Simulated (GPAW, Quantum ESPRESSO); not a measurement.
The B K edge of atom 1 in Be2B (Fm-3m), with 8 Be at 2.02 Å (cubic, site symmetry m-3m), was computed in 2 ways: excited-electron core hole (neutral cell) and no core hole. Program and functional: Quantum ESPRESSO XSpectra, LDA, Lorentzian half width 0.3 eV up to 4 eV, rising linearly to 2.5 eV at 25 eV; cells of 3 and 24 atoms (the run without a hole in the smaller).

Each run is counted from its own lowest empty level or Fermi level and scaled to a mean of 1 over its first 20 eV.

```tsv
E (eV)	run 1	run 2
-2.0	0.04	0.03
-1.5	0.06	0.04
-1.0	0.09	0.07
-0.5	0.20	0.14
0.0	0.69	0.44
0.5	0.95	0.63
1.0	0.85	0.54
1.5	0.69	0.47
2.0	0.48	0.33
2.5	0.28	0.17
3.0	0.13	0.12
3.5	0.10	0.14
4.0	0.12	0.22
4.5	0.21	0.42
5.0	0.36	0.73
5.5	0.53	1.01
6.0	0.60	1.24
6.5	0.72	1.22
7.0	0.70	1.12
7.5	0.66	1.24
8.0	0.72	1.34
8.5	0.83	1.35
9.0	0.92	1.42
9.5	1.01	1.61
10.0	1.10	1.75
10.5	1.20	1.79
11.0	1.28	1.79
11.5	1.36	1.80
12.0	1.44	1.80
12.5	1.52	1.72
13.0	1.63	1.60
13.5	1.75	1.47
14.0	1.83	1.35
14.5	1.86	1.22
15.0	1.85	1.11
15.5	1.76	1.00
16.0	1.62	0.91
16.5	1.46	0.84
17.0	1.33	0.78
17.5	1.21	0.71
18.0	1.10	0.67
18.5	1.03	0.64
19.0	0.98	0.62
19.5	0.94	0.61
20.0	0.89	0.58
20.5	0.83	0.55
21.0	0.78	0.53
21.5	0.74	0.53
22.0	0.72	0.53
22.5	0.72	0.55
23.0	0.73	0.57
23.5	0.75	0.58
24.0	0.76	0.59
24.5	0.77	0.59
25.0	0.77	0.58
25.5	0.77	0.57
26.0	0.75	0.56
26.5	0.73	0.54
27.0	0.71	0.53
27.5	0.68	0.51
28.0	0.65	0.50
28.5	0.63	0.49
29.0	0.62	0.48
29.5	0.61	0.49
30.0	0.60	0.50
30.5	0.61	0.51
31.0	0.62	0.53
31.5	0.64	0.55
32.0	0.66	0.57
```

Which run is which?

Run 1: no core hole (area from −2 to 6 eV 3.0, main maxima 0.7 eV (0.99), 6.7 eV (0.74) and 14.6 eV (1.86)). Run 2: excited-electron core hole (neutral cell) (area from −2 to 6 eV 3.1, main maxima 0.5 eV (0.64), 6.2 eV (1.29) and 11.9 eV (1.81)). With each curve scaled to its own mean, the area from −2 to 6 eV with the hole is 3.1 against 3.0, and the centre of weight from −1 to 20 eV moves by -1.1 eV; the shape changes all the same, by 40 % r.m.s.

Measured cost of this study's runs, whether or not they are used above (LDA, Be2B, cutoff 57 Ry), on shared hosts:

| program | run | atoms | k-mesh | core hole | hardware | wall time |
| --- | --- | --- | --- | --- | --- | --- |
| Quantum ESPRESSO's pw.x | SCF | 3 | 10×10×10 | – | 4 MPI ranks of Arm Neoverse V1 | 3.3 s |
| Quantum ESPRESSO's xspectra.x | a stored spectrum broadened anew | 3 | 11×11×11 | – | 1 thread of Arm Neoverse V1 | 11 s |
| Quantum ESPRESSO's pw.x | SCF | 24 | 5×5×5 | XCH | 4 MPI ranks of Arm Neoverse V1 | 81 s |
| Quantum ESPRESSO's xspectra.x | a stored spectrum broadened anew | 24 | 6×6×6 | XCH | 1 thread of Arm Neoverse V1 | 3 s |

Each time is that of one step. Some steps read the files of earlier runs, which need not all be listed here.

[Banner, clock and machine lines of the logs are left out without a mark of their own.]

[Logs are printed without paths, hosts, clocks, repeated set-up lines and the standing remarks that a program may print on its own settings, such as how far it seeks lower states.]

[Hosts, paths, dates, database ids (printed as entryN), source tags and the programs' standing remarks are cut or masked in the printed files.]

[Lists of maxima count a maximum above −3 eV only where it reaches 4 % of the highest in the window and stands out from its surroundings by 2 % of it (1.5 % where it reaches 55 %); shoulders and weaker maxima are passed over, and of the rest the first, up to two pre-edge ones and the few strongest are named.]

[This study's Quantum ESPRESSO runs used version 7.5.]
